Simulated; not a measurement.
## Bands by layer and vacuum level of monolayer ZrBrN

Aim: the bands that angle-resolved photoemission would see on monolayer ZrBrN, and the vacuum level.

Method: DFT, PBEsol, plane-wave PAW, default files, scalar-relativistic.

**1. Starting point**

The cell holds 6 atoms: 2 Br, 2 Zr and 2 N. Its edges and angles: a = 3.654 Å, b = 3.654 Å, c = 21.555 Å, α = 90.0°, β = 90.0°, γ = 120.0°. It derives from ZrBrN. How the cell was made: sheets cut from a layered crystal; 1 sheet. Regions: L1, 1 atom (1 Br); L2, 2 atoms (1 N and 1 Zr); L3, 2 atoms (1 Zr and 1 N); rest, 1 atom (1 Br). Vacuum lies along c.

**2. Relaxation**

The cut or typed positions aren't at rest, and spectra shift with geometry, so the relaxation comes first. A dispersion term is on.

input.yaml

```yaml
crystal:
  lattice:
    - [3.654122004, 0.0, 0.0]
    - [-1.827061002, 3.164562484, 0.0]
    - [0.0, 0.0, 21.5551785715]
  atoms:
    - { symbol: Br, position: [0.0, 0.0, 0.65205577] }
    - { symbol: Zr, position: [0.333333333, 0.666666667, 0.560236424] }
    - { symbol: "N", position: [0.666666667, 0.333333333, 0.540104014] }
    - { symbol: "N", position: [0.333333333, 0.666666667, 0.459895986] }
    - { symbol: Zr, position: [0.666666667, 0.333333333, 0.439763576] }
    - { symbol: Br, position: [0.0, 0.0, 0.34794423] }
kpoints:
  mp_grid: { grid: [6, 6, 1] }
scf:
  occupations: { method: fermi_dirac, width: 0.02 }
  n_extra_bands: 8
hamiltonian:
  xc: pbesol
  pseudopotentials: { kind: paw }
  dispersion: d3bj
output:
  forces: true
  write_potential: true
  volumetric_format: []
relax:
  f_tol: 0.03
  max_steps: 45
  cell: { fix: [c, alpha, beta] }
```

Command:

```sh
$ dft run input.yaml --threads 2 --pin off --max-ram 4096MiB --backend cpu --events-out ev --progress --plain --runs-dir out
```

Numbers of over 12 decimals in the logs are rounded to 6 here.

The program printed:

```text
scf.n_extra_bands = 8 over 24 filled bands (N_el = 48.0): the run solves 32 bands
Engine: dft, aarch64-unknown-linux-gnu
Pseudopotentials: kind: paw
Pseudopotential: Br, paw, valence charge 7, recommended cutoff 420 eV (normal), Br.paw
Pseudopotential: Zr, paw, valence charge 12, recommended cutoff 420 eV (normal), Zr.paw
Pseudopotential: N, paw, valence charge 5, recommended cutoff 420 eV (normal), N.paw
Functional definition: PBEsol
  exchange = pbesol_x
  correlation = pbesol_c
Crystal: 6 atoms, lattice volume = 249.258 Å³
Basis set: ecut = 420 eV, 4801 PW (Γ), exchange–correlation on 50×50×300 points (8 copies of the dense FFT grid, shifted against one another)
Bands: 32, of which v1, the nominal top of the filled ones, is band 24 counted from 1 (23 counted from 0)
Symmetry: 12 space group operations
Space group: P-3m1 (ITA 164), of the structure as read, at distance tolerance 6.3e-5 Å
k-points: 7 of 36
Non-local potential: Br, projectors of the file, l = 0: 2, l = 1: 2, l = 2: 2
Non-local potential: Zr, projectors of the file, l = 0: 3, l = 1: 2, l = 2: 2, l = 3: 2
Non-local potential: N, projectors of the file, l = 0: 2, l = 1: 2, l = 2: 1
PAW form: soft (Blöchl's): semilocal exchange-correlation on the pseudo side does not see the compensation charge
PAW frozen core: Br, regenerated for the run's functional, and the local potential with it (the file was generated under x = pbe(κ = 0.804, μ = 0.219515), c = pbe(β = 0.066725))
PAW frozen core: Zr, regenerated for the run's functional, and the local potential with it (the file was generated under x = pbe(κ = 0.804, μ = 0.219515), c = pbe(β = 0.066725))
PAW frozen core: N, regenerated for the run's functional, and the local potential with it (the file was generated under x = pbe(κ = 0.804, μ = 0.219515), c = pbe(β = 0.066725))
PAW one-centre angular grid: Br, 110 points (default); XC on 64 Gauss nodes
PAW one-centre angular grid: Zr, 590 points (default); XC on 64 Gauss nodes
PAW one-centre angular grid: N, 110 points (default); XC on 64 Gauss nodes
Initial density: superposition of atomic densities (neutral atoms: chi_scale 0, normalization atom), corrected by the library's trained network
Initial wavefunctions: pseudopotential atomic-orbital guess
Functional: x = pbesol(κ = 0.804, μ = 0.123457), c = pbesol(β = 0.046)
SCF iter   1: F=—  HF=-14499.033168 eV  |F-HF|=—  |Δ(HF+E_count)|=         —  Δρ=6.86e-3  dr2=1.40e-1  ethr=1.77e-3  ⟨swp⟩=8.7  Hψ=1200  notcnv=0
preconditioner: auto → Resta (q_TF=auto, 2.073 Å⁻¹)  ε∞=3.0  [insulator: Δε(μ)=1.509 eV  Ē_g=9.436 eV  σ=0.020 eV  W_gap=1.00  n_scr=44 (ndim 8)  ℏωp=13.3 eV  f_vac=0.544  D(μ)=0.00/eV (n_scr^D=0)  ε∞_Penn≈3.0  vacuum switching on, ρ_ref=6.5e-3 e/Å³]
SCF iter   2: F=—  HF=-14499.012554 eV  |F-HF|=—  |Δ(HF+E_count)|=   2.06e-2  Δρ=3.26e-3  dr2=3.03e-2  ethr=2.91e-4  ⟨swp⟩=2.3  Hψ=420  notcnv=0  defer=16
SCF iter   3: F=—  HF=-14499.007569 eV  |F-HF|=—  |Δ(HF+E_count)|=   4.99e-3  Δρ=1.01e-3  dr2=2.11e-3  ethr=6.32e-5  ⟨swp⟩=2.0  Hψ=346  notcnv=0  defer=16
SCF iter   4: F=—  HF=-14499.008372 eV  |F-HF|=—  |Δ(HF+E_count)|=   8.02e-4  Δρ=3.45e-4  dr2=3.76e-4  ethr=4.39e-6  ⟨swp⟩=3.4  Hψ=476  notcnv=0  defer=16
SCF iter   5: F=—  HF=-14499.008605 eV  |F-HF|=—  |Δ(HF+E_count)|=   2.34e-4  Δρ=6.86e-5  dr2=1.80e-5  ethr=7.83e-7  ⟨swp⟩=2.1  Hψ=297  notcnv=0  defer=16
SCF iter   6: F=—  HF=-14499.008715 eV  |F-HF|=—  |Δ(HF+E_count)|=   1.09e-4  Δρ=2.38e-5  dr2=2.39e-6  ethr=3.75e-8  ⟨swp⟩=2.1  Hψ=331  notcnv=0  defer=16
SCF iter   7: F=—  HF=-14499.008715 eV  |F-HF|=—  |Δ(HF+E_count)|=   3.48e-7  Δρ=5.53e-6  dr2=1.21e-7  ethr=4.99e-9  ⟨swp⟩=2.1  Hψ=309  notcnv=0  defer=16
SCF iter   8: F=-14499.008715 eV  HF=-14499.008715 eV  |F-HF|=1.04e-9  |Δ(HF+E_count)|=   2.26e-8  Δρ=1.18e-6  dr2=3.56e-9  ethr=2.08e-10  ⟨swp⟩=11.0  Hψ=1683  notcnv=0
SCF 1 converged in 8 iterations: F = -14499.008715 eV  dr2 = 3.56e-9
  greatest PAW one-centre occupation: 0.996 electrons in one spin orbital (limit 2), on the Zr atom at site 4 (counted from 0), in its partial waves of l = 0
relax step   1: F+E_penalty+E_count = -14499.00871493 eV  Δ(F+E_penalty+E_count) = +0.000e0 eV  max|allowed force component| = 2.912e-1 eV/Å  Δτ_max = 0.0000 Å  P = -2.105 GPa  Ω = 249.258 Å³  fix = [c, alpha, beta]  reactions: c -1.655 GPa  (8 SCF iters, dr2 threshold 1.00e-7 eV, accepted)
Crystal: 6 atoms, lattice volume = 241.334 Å³
Basis set: ecut = 420 eV, 4645 PW (Γ), exchange–correlation on 50×50×300 points (8 copies of the dense FFT grid, shifted against one another)
Initial density: handed on by an earlier stage of this run
Initial wavefunctions: those handed on with the density
iter 1 solved again at ethr=4.47e-4 eV; its pass at ethr=3.10e-3 eV (dr2=2.14e-1 eV) is discarded
SCF iter   1: F=—  HF=-14499.095586 eV  |F-HF|=—  |Δ(HF+E_count)|=         —  Δρ=5.63e-3  dr2=2.17e-1  ethr=4.47e-4  ⟨swp⟩=2.3  Hψ=1357  notcnv=0
preconditioner: auto → Resta (q_TF=auto, 2.084 Å⁻¹)  ε∞=2.9  [insulator: Δε(μ)=1.720 eV  Ē_g=9.830 eV  σ=0.020 eV  W_gap=1.00  n_scr=32 (ndim 8)  ℏωp=13.5 eV  f_vac=0.553  D(μ)=0.00/eV (n_scr^D=0)  ε∞_Penn≈2.9  vacuum switching on, ρ_ref=7.0e-3 e/Å³]
SCF iter   2: F=—  HF=-14499.061158 eV  |F-HF|=—  |Δ(HF+E_count)|=   3.44e-2  Δρ=2.68e-3  dr2=2.38e-2  ethr=4.47e-4  ⟨swp⟩=2.9  Hψ=393  notcnv=0
SCF iter   3: F=—  HF=-14499.056358 eV  |F-HF|=—  |Δ(HF+E_count)|=   4.80e-3  Δρ=7.89e-4  dr2=1.51e-3  ethr=4.96e-5  ⟨swp⟩=2.1  Hψ=398  notcnv=0  defer=21
SCF iter   4: F=—  HF=-14499.056064 eV  |F-HF|=—  |Δ(HF+E_count)|=   2.95e-4  Δρ=3.64e-4  dr2=3.15e-4  ethr=3.16e-6  ⟨swp⟩=2.1  Hψ=316  notcnv=0  defer=21
SCF iter   5: F=—  HF=-14499.056141 eV  |F-HF|=—  |Δ(HF+E_count)|=   7.78e-5  Δρ=8.20e-5  dr2=1.46e-5  ethr=6.57e-7  ⟨swp⟩=2.7  Hψ=361  notcnv=0  defer=21
SCF iter   6: F=—  HF=-14499.056146 eV  |F-HF|=—  |Δ(HF+E_count)|=   4.82e-6  Δρ=1.71e-5  dr2=1.17e-6  ethr=3.04e-8  ⟨swp⟩=2.4  Hψ=384  notcnv=0  defer=21
SCF iter   7: F=-14499.056146 eV  HF=-14499.056146 eV  |F-HF|=2.18e-8  |Δ(HF+E_count)|=   7.12e-8  Δρ=3.22e-6  dr2=2.59e-8  ethr=1.25e-9  ⟨swp⟩=11.9  Hψ=1821  notcnv=0
SCF 2 converged in 7 iterations: F = -14499.056146 eV  dr2 = 2.59e-8
relax step   2: F+E_penalty+E_count = -14499.05614628 eV  Δ(F+E_penalty+E_count) = -4.743e-2 eV  max|allowed force component| = 3.833e-1 eV/Å  Δτ_max = 0.0845 Å  P = +0.949 GPa  Ω = 241.334 Å³  energy of the carried Pulay correction = +4.117e-3 eV  fix = [c, alpha, beta]  reactions: c +1.487 GPa  (7 SCF iters, dr2 threshold 6.00e-7 eV, accepted)
Crystal: 6 atoms, lattice volume = 241.659 Å³
Basis set: ecut = 420 eV, 4669 PW (Γ), exchange–correlation on 50×50×300 points (8 copies of the dense FFT grid, shifted against one another)
iter 1 solved again at ethr=6.26e-5 eV; its pass at ethr=3.10e-3 eV (dr2=3.01e-2 eV) is discarded
SCF iter   1: F=—  HF=-14499.082530 eV  |F-HF|=—  |Δ(HF+E_count)|=         —  Δρ=1.79e-3  dr2=2.89e-2  ethr=6.26e-5  ⟨swp⟩=3.0  Hψ=1170  notcnv=0
preconditioner: auto → Resta (q_TF=auto, 2.084 Å⁻¹)  ε∞=2.9  [insulator: Δε(μ)=1.706 eV  Ē_g=9.791 eV  σ=0.020 eV  W_gap=1.00  n_scr=32 (ndim 8)  ℏωp=13.5 eV  f_vac=0.547  D(μ)=0.00/eV (n_scr^D=0)  ε∞_Penn≈2.9  vacuum switching on, ρ_ref=7.0e-3 e/Å³]
SCF iter   2: F=—  HF=-14499.077492 eV  |F-HF|=—  |Δ(HF+E_count)|=   5.04e-3  Δρ=6.78e-4  dr2=1.66e-3  ethr=6.01e-5  ⟨swp⟩=2.7  Hψ=355  notcnv=0
SCF iter   3: F=—  HF=-14499.077176 eV  |F-HF|=—  |Δ(HF+E_count)|=   3.16e-4  Δρ=3.86e-4  dr2=3.51e-4  ethr=3.45e-6  ⟨swp⟩=2.4  Hψ=332  notcnv=0
SCF iter   4: F=—  HF=-14499.077247 eV  |F-HF|=—  |Δ(HF+E_count)|=   7.09e-5  Δρ=2.50e-4  dr2=1.78e-4  ethr=7.32e-7  ⟨swp⟩=2.0  Hψ=326  notcnv=0
SCF iter   5: F=—  HF=-14499.077213 eV  |F-HF|=—  |Δ(HF+E_count)|=   3.45e-5  Δρ=4.20e-5  dr2=5.61e-6  ethr=3.71e-7  ⟨swp⟩=2.0  Hψ=310  notcnv=0
SCF iter   6: F=-14499.077213 eV  HF=-14499.077213 eV  |F-HF|=4.32e-8  |Δ(HF+E_count)|=   6.83e-7  Δρ=1.22e-5  dr2=4.95e-7  ethr=1.25e-9  ⟨swp⟩=11.0  Hψ=2069  notcnv=0
SCF 3 converged in 6 iterations: F = -14499.077213 eV  dr2 = 4.95e-7
relax step   3: F+E_penalty+E_count = -14499.07721333 eV  Δ(F+E_penalty+E_count) = -2.107e-2 eV  max|allowed force component| = 1.313e-1 eV/Å  Δτ_max = 0.0633 Å  P = -0.009 GPa  Ω = 241.659 Å³  energy of the carried Pulay correction = +3.946e-3 eV  fix = [c, alpha, beta]  reactions: c +0.035 GPa  (6 SCF iters, dr2 threshold 6.00e-7 eV, accepted)
[...]
relax step   4: F+E_penalty+E_count = -14499.07831149 eV  Δ(F+E_penalty+E_count) = -1.098e-3 eV  max|allowed force component| = 4.111e-2 eV/Å  Δτ_max = 0.0066 Å  P = -0.013 GPa  Ω = 241.612 Å³  energy of the carried Pulay correction = +3.971e-3 eV  fix = [c, alpha, beta]  reactions: c -0.022 GPa  (5 SCF iters, dr2 threshold 6.00e-7 eV, accepted)
[...]
relax step   5: F+E_penalty+E_count = -14499.07850377 eV  Δ(F+E_penalty+E_count) = -1.923e-4 eV  max|allowed force component| = 2.337e-2 eV/Å  Δτ_max = 0.0028 Å  P = +0.017 GPa  Ω = 241.369 Å³  energy of the carried Pulay correction = +4.099e-3 eV  fix = [c, alpha, beta]  reactions: c -0.021 GPa  (6 SCF iters, dr2 threshold 1.06e-7 eV, accepted)
Initial wavefunctions: pseudopotential atomic-orbital guess (no wavefunctions were taken with the density)
iter 1 solved again at ethr=2.69e-6 eV; its pass at ethr=3.10e-3 eV (dr2=1.29e-3 eV) is discarded
SCF iter   1: F=—  HF=-14499.074588 eV  |F-HF|=—  |Δ(HF+E_count)|=         —  Δρ=7.34e-5  dr2=1.94e-6  ethr=2.69e-6  ⟨swp⟩=4.3  Hψ=1926  notcnv=0
eigensolver tolerance schedule: the retry pair's looser diagonalisation over-reported the residual by 665.80 of it (diagonalisation noise at 1.38 of the residual, at the tolerance the schedule requests for it); recorded, not acted on — ethr = c·dr2/N_el stays at c = 1.0e-1
preconditioner: auto → Resta (q_TF=auto, 2.084 Å⁻¹)  ε∞=2.9  [insulator: Δε(μ)=1.680 eV  Ē_g=9.759 eV  σ=0.020 eV  W_gap=1.00  n_scr=32 (ndim 8)  ℏωp=13.5 eV  f_vac=0.547  D(μ)=0.00/eV (n_scr^D=0)  ε∞_Penn≈2.9  vacuum switching on, ρ_ref=6.9e-3 e/Å³]
SCF iter   2: F=—  HF=-14499.074696 eV  |F-HF|=—  |Δ(HF+E_count)|=   1.09e-4  Δρ=3.69e-5  dr2=7.24e-7  ethr=4.04e-9  ⟨swp⟩=3.9  Hψ=574  notcnv=0
SCF iter   3: F=—  HF=-14499.074697 eV  |F-HF|=—  |Δ(HF+E_count)|=   6.75e-7  Δρ=1.75e-5  dr2=1.36e-7  ethr=1.51e-9  ⟨swp⟩=2.0  Hψ=318  notcnv=0
SCF iter   4: F=—  HF=-14499.074697 eV  |F-HF|=—  |Δ(HF+E_count)|=   1.93e-7  Δρ=1.22e-6  dr2=1.54e-9  ethr=2.83e-10  ⟨swp⟩=2.0  Hψ=323  notcnv=0
SCF iter   5: F=—  HF=-14499.074697 eV  |F-HF|=—  |Δ(HF+E_count)|=  4.40e-10  Δρ=3.32e-7  dr2=2.39e-10  ethr=3.21e-12  ⟨swp⟩=3.1  Hψ=445  notcnv=0
SCF iter   6: F=-14499.074697 eV  HF=-14499.074697 eV  |F-HF|=2.55e-11  |Δ(HF+E_count)|=  5.82e-11  Δρ=1.10e-7  dr2=2.74e-11  ethr=1.00e-12  ⟨swp⟩=8.9  Hψ=1345  notcnv=0
SCF 6 converged in 6 iterations: F = -14499.074697 eV  dr2 = 2.74e-11
relax step   6: F+E_penalty+E_count = -14499.07469735 eV  Δ(F+E_penalty+E_count) = +3.806e-3 eV  max|allowed force component| = 2.302e-2 eV/Å  Δτ_max = 0.0000 Å  P = -0.001 GPa  Ω = 241.369 Å³  fix = [c, alpha, beta]  reactions: c -0.030 GPa  stress off target by 1.36e-2 GPa on what of the cell is left free  SCF on the basis re-selected at this cell (its energy is not comparable with the rows above)  (6 SCF iters)
basis re-selected at this cell: Δ(F+E_penalty+E_count) = +3.806e-3 eV, ΔP = -0.017 GPa vs the last step (what re-selecting the basis moved, of the pressure what is left beyond the Pulay correction that the steps carried, after the strain that the cell walked since its last selection, with what the two solves' SCF thresholds leave and, on support functions, any second-order correction that the steps lacked; it is no m [...]
WARN: The output density's exchange-correlation potential varies sharply where the density is thin. Do not read a vacuum level from v_tot or v_xc, or from such a field of the output density. On a cell that repeats whose density bears no net charge and no dipole along the vacuum's axis use v_es (v_loc + v_h of the components); under efield.dipole_correction with no amplitude use v_es + v_field, which holds any externa [...]
SCF converged after 6 iterations
Free energy (F): -14499.074697 eV
Harris-Foulkes:  -14499.074697 eV  (|F-HF|=2.55e-11)
Internal energy: -14499.074697 eV  (E = F + TS)
E sigma→0 (E₀):  -14499.074697 eV
Fermi energy:    1.285440 eV
--- Per-component energies (eV) ---
  E_band       = -652.622233
  E_kinetic    = 1201.499137
  E_local      = -31858.315055  (includes V_loc(G=0)·N_el)
  E_nonlocal   = 391.242841
  E_hartree    = 15290.929642
  E_xc         = -967.679414
  E_vxc        = -746.456308  (∫ρ·V_xc dr)
  E_paw        = -10449.164332  (= ΣΔE_a)
  E_vpaw       = -222.451992  (= ΣTr[D̂ρ^β])
  E_aug_tail   = 0.000240  (compensation charges beyond the density's cutoff)
  E_ewald      = 11893.293180
  E_disp       = -1.453115  (pairwise vdW)
  E_core_change = 0.572179  (= ΣΔE_core)
  E_smearing   = -0.000000  (= −TS)
  E_closure    = -0.000000  (closes the sum)
  Σ components = -14499.074697   (vs F -14499.074697, Δ=0.00e0)
--- Forces (eV/Å), atoms counted from 1 ---
  atom   1  Br     0.00000000    -0.00000000     0.00399203
  atom   2  Zr    -0.00000000    -0.00000000    -0.02301598
  atom   3  N      0.00000000     0.00000000     0.00321027
  atom   4  N     -0.00000000    -0.00000000    -0.00321027
  atom   5  Zr     0.00000000     0.00000000     0.02301598
  atom   6  Br     0.00000000     0.00000000    -0.00399203
  max |Σ_I F_I| component: 9.25e-18 eV/Å
--- Stress (GPa, compression-positive) ---
        0.013571       0.000000       0.000000
        0.000000       0.013571       0.000000
        0.000000       0.000000      -0.029507
  P = ⅓ Tr σ = -0.0008 GPa (-0.008 kbar)
--- Band table (eV; the first three rows and the last of 7) ---
  k-point 0: bands = [... 20 lower, -0.1580, -0.0329, -0.0329, 0.4524, 3.1621, 3.1621, 3.8082, 4.2595, ... 4 higher]
  k-point 1: bands = [... 20 lower, -1.0543, -0.5471, -0.2666, 0.3145, 3.3793, 3.4780, 3.9932, 4.4706, ... 4 higher]
  k-point 2: bands = [... 20 lower, -1.1167, -1.0627, -0.6462, -0.2017, 3.6963, 3.9887, 4.3925, 4.7917, ... 4 higher]
  k-point 6: bands = [... 20 lower, -1.8117, -1.0634, -1.0634, 0.1041, 2.1322, 3.2369, 4.9699, 4.9699, ... 4 higher]
--- Relaxed structure (5 steps of the walk, 5 accepted, 1 SCFs on fresh bases) ---
  F+E_penalty+E_count = -14499.07469735 eV   max|allowed force component| = 2.302e-2 eV/Å   (the final SCF, on the basis selected at the relaxed cell)
  cell:  # Å, volume = 241.3694 Å³
    - [3.595837, 0.0, 0]
    - [-1.797918, 3.114086, 0]
    - [0, 0, 21.5551785715]
  atoms:
    - { symbol: Br, position: [0, 0, 0.651007] }
    - { symbol: Zr, position: [0.333333, 0.666667, 0.560126] }
    - { symbol: N, position: [0.666667, 0.333333, 0.539958] }
    - { symbol: N, position: [0.333333, 0.666667, 0.460042] }
    - { symbol: Zr, position: [0.666667, 0.333333, 0.439874] }
    - { symbol: Br, position: [0, 0, 0.348993] }
```

The job ended after 9.8 s (2 threads of Arm Neoverse V2, shared host; peak memory 0.52 GiB; 19 s of CPU time).

The steps of the relaxation:

```tsv
step	energy less that of the first step (eV)	largest force component (eV/Å)	pressure (GPa)	volume (Å³)
1	0.0000	0.2912	-2.10	249.26
2	-0.0474	0.3833	0.95	241.33
3	-0.0685	0.1313	-0.01	241.66
4	-0.0696	0.0411	-0.01	241.61
5	-0.0698	0.0234	0.02	241.37
6*	-0.0660	0.0230	0.00	241.37
```

Relaxation steps marked * repeat the geometry before them on a plane-wave basis chosen anew for their cell, so energy and pressure can jump there.

Forces are held to the 12 operations that the run works with; a distortion that breaks them can't arise in this run.

```tsv
cell as run	before	after	change
a (Å)	3.654	3.596	-1.6 %
b (Å)	3.654	3.596	-1.6 %
```

The atoms that moved most (Å, along periodic axes as changes of fractional coordinates times the final cell, across vacuum about the mean position):

```tsv
atom	dx	dy	dz	length
Br1	0.000	0.000	-0.023	0.023
Br6	0.000	0.000	0.023	0.023
```

The relaxed structure:

```xyz
6
Lattice="3.5958 0.0000 0.0000 -1.7979 3.1141 0.0000 0.0000 0.0000 21.5552" Properties=species:S:1:pos:R:3
Br    0.0000    0.0000   14.0326
Zr    0.0000    2.0761   12.0736
N     1.7979    1.0380   11.6389
N     0.0000    2.0761    9.9163
Zr    1.7979    1.0380    9.4816
Br    0.0000    0.0000    7.5226
```

A gap read on the k-mesh alone can miss the band edges.

This step gave:

```
free energy                                                         : -14499.0747 eV
Fermi energy                                                        : 1.285 eV
symmetry operations                                                 : 12
pressure                                                            : -7.88e-4 GPa
gap on the k-mesh                                                   : 1.680 eV
ionisation potential, upper face                                    : 6.242 eV
upper vacuum level less the lowest empty level (Kohn–Sham affinity) : 4.562 eV
ionisation potential, lower face                                    : 6.242 eV
```

The relaxation ends with a largest force component of 0.023 eV/Å.

(Part 1 of 3 ends here.)

[Logs are printed without paths, hosts, clocks, repeated set-up lines and the standing remarks that a program may print on its own settings, such as how far it seeks lower states.]

[Hosts, paths, dates, database ids (printed as entryN), source tags and the programs' standing remarks are cut or masked in the printed files.]

[Maps of the electrostatic potential energy from the program leave out the sawtooth potential of an applied field or a dipole correction, so their vacuum need not be flat; work functions include it.]
